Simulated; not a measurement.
## Second-order optical response of SiC (Moissanite 3C)

How strongly does SiC (Moissanite 3C) double the frequency of light?

Program: an electronic-structure code. Level of theory: DFT, PBE, plane-wave PAW, default files, scalar-relativistic, independent-particle optical response without local fields. Results are calculated unless marked as measured.

Report form: the programs' logs are mostly left out.

### Step 1. Starting point

The structure is cubic, space group F-43m (No. 216). The conventional cell has a = 4.358 Å, b = 4.358 Å, c = 4.358 Å, α = 90.00°, β = 90.00°, γ = 90.00°. Nearest to Si lie 4 C at 1.89 Å. Nearest to C lie 4 Si at 1.89 Å. Farther neighbours are not listed.

### Step 2. Ground state and bands

The self-consistent density comes first; it also tells whether there is a gap, which decides the occupations and the need for a Drude term.

This step: DFT, PBE, plane-wave PAW, default files, scalar-relativistic, ground state.

File input.yaml:

```yaml
crystal:
  lattice:
    - [0.0, 2.179, 2.179]
    - [2.179, 0.0, 2.179]
    - [2.179, 2.179, 0.0]
  atoms:
    - { symbol: Si, position: [0.0, 0.0, 0.0] }
    - { symbol: C, position: [0.75, 0.75, 0.75] }
kpoints:
  mp_grid: { grid: [9, 9, 9] }
  band_path:
    path:
      - [[0.0, 0.0, 0.0], [0.5, 0.0, 0.5], [0.5, 0.25, 0.75], [0.375, 0.375, 0.75], [0.0, 0.0, 0.0], [0.5, 0.5, 0.5], [0.625, 0.25, 0.625], [0.5, 0.25, 0.75], [0.5, 0.5, 0.5], [0.375, 0.375, 0.75]]
      - [[0.625, 0.25, 0.625], [0.5, 0.0, 0.5]]
    npoints: 7
scf:
  occupations: { method: fermi_dirac, width: 0.05 }
  n_extra_bands: 6
hamiltonian:
  xc: pbe
  pseudopotentials: { kind: paw }
output:
  forces: true
  stress: true
  populations: true
  write_bands: true
  write_density: true
  write_potential: true
  elf: true
  volumetric_format: npy
```

On the command line:

```
dft run input.yaml --threads 4 --pin off --max-ram 8192MiB --backend cpu --events-out ev --progress --plain --runs-dir out
```

It took 1 s on 4 threads of Arm Neoverse V2, shared host; peak memory 0.27 GiB.

This step gave:

- free energy: -887.1567 eV
- Fermi energy: 10.23 eV
- gap by band count: 1.505 eV
- electrons: 8
- symmetry operations: 24
- pressure: 3.270 GPa
- volume: 20.69 Å³
- gap on the path: 1.359 eV
- least direct gap on the path: 4.545 eV

There is a gap, 1.36 eV on the path. The cell is left with a pressure of 3.3 GPa, as it stands unrelaxed at this level.

### Step 3. Spectrum

The spectrum is a sum over vertical transitions between filled and empty bands at the fixed density, so many empty bands are needed.

This step: DFT, PBE, plane-wave PAW, default files, scalar-relativistic, independent-particle optical response without local fields.

input.yaml, the sections that differ from step 2:

```yaml
kpoints:
  mp_grid: { grid: [9, 9, 9] }
scf:
  occupations: { method: fixed }
output:
  optics:
    e_range: [0, 20]
    de: 0.05
    sigma: 0.1
    nscf_kmesh: { grid: [12, 12, 12] }
    bands: { spectra_wanted_up_to: 20 }
# crystal, hamiltonian: as in step 2
```

Elapsed: 2.9 s, on 4 threads; peak memory 0.46 GiB.

This step gave:

```
electronic dielectric constant ε∞, mean over x, y and z (by symmetry where fewer were run) : 7.195
absorption onset, first axis (α over 10⁴ cm⁻¹, or the direct gap if that lies higher)      : 4.545 eV
main peak of Im epsilon, first axis                                                        : 6.871 eV
least direct gap on the mesh                                                               : 4.545 eV
bands summed                                                                               : 16
spectra valid up to                                                                        : 28.59 eV
program's estimate of the k-sum error in Im epsilon                                        : 0.09 %
electrons in the f-sum                                                                     : 6.794
```

The Im ε, any direction has structure finer than the step of the table below, so its rows give means over 1 eV, whole bins alone (the curve runs from 0 to 20 eV). Peaks (eV: height): 6.8: 27.4, 8.2: 16.9.

The Im ε, any direction by photon energy; means over each step:

| photon energy (eV) | Im ε, any direction |
| --- | --- |
| 3 | 0 |
| 4 | 0.00902 |
| 5 | 3.15 |
| 6 | 10.9 |
| 7 | 20.0 |
| 8 | 12.5 |
| 9 | 10.3 |
| 10 | 5.93 |
| 11 | 3.59 |
| 12 | 2.66 |
| 13 | 1.91 |
| 14 | 1.43 |
| 15 | 1.17 |
| 16 | 0.793 |
| 17 | 0.532 |
| 18 | 0.441 |
| 19 | 0.335 |

### Step 4. Second-order susceptibility

The static χ(2) follows from first-order wave functions by the 2n+1 theorem, local fields included.

This step: DFT, PBE, plane-wave PAW, default files, scalar-relativistic, static second-order response by perturbation theory.

input.yaml, the sections that differ from step 3:

```yaml
dielectric:
  raman: true
# crystal, kpoints, scf, hamiltonian: as in step 3
# output: removed
```

Wall time 26 s (4 threads); peak memory 0.7 GiB; 99 s of CPU time.

Read-outs, printed or worked out from the files:

| Quantity | Value |
| --- | --- |
| largest chi(2) component at low energy | 23.49 pm/V |

Static second-order susceptibility; symmetry ties some of these components together. Chi2, by row:

| component | χ(2) (pm/V) | d (pm/V) |
| --- | --- | --- |
| xyz | -23.49 | -11.74 |

### Step 5. Outcome

```json
{
  "gap on the path": "1.36 eV",
  "least direct gap on the path": "4.55 eV",
  "electronic dielectric constant ε∞, mean over x, y and z (by symmetry where fewer were run) (independent particles)": "7.19",
  "absorption onset, first axis (α over 10⁴ cm⁻¹, or the direct gap if that lies higher)": "4.55 eV",
  "main peak of Im epsilon, first axis": "6.87 eV",
  "largest chi(2) component at low energy (second-order susceptibility)": "23.5 pm/V"
}
```

What this shows: The largest component at low energy is 23.5 pm/V. In the base spectrum excitons and phonon-assisted transitions are missing, and so are local fields; PBE gaps are as a rule too small, which pulls the onset down and ε∞ up. In the base run ε includes the program's bounded estimate of what the bands above those summed add.

[Logs are printed without paths, hosts, clocks, repeated set-up lines and the standing remarks that a program may print on its own settings, such as how far it seeks lower states.]

[Hosts, paths, dates, database ids (printed as entryN), source tags and the programs' standing remarks are cut or masked in the printed files.]
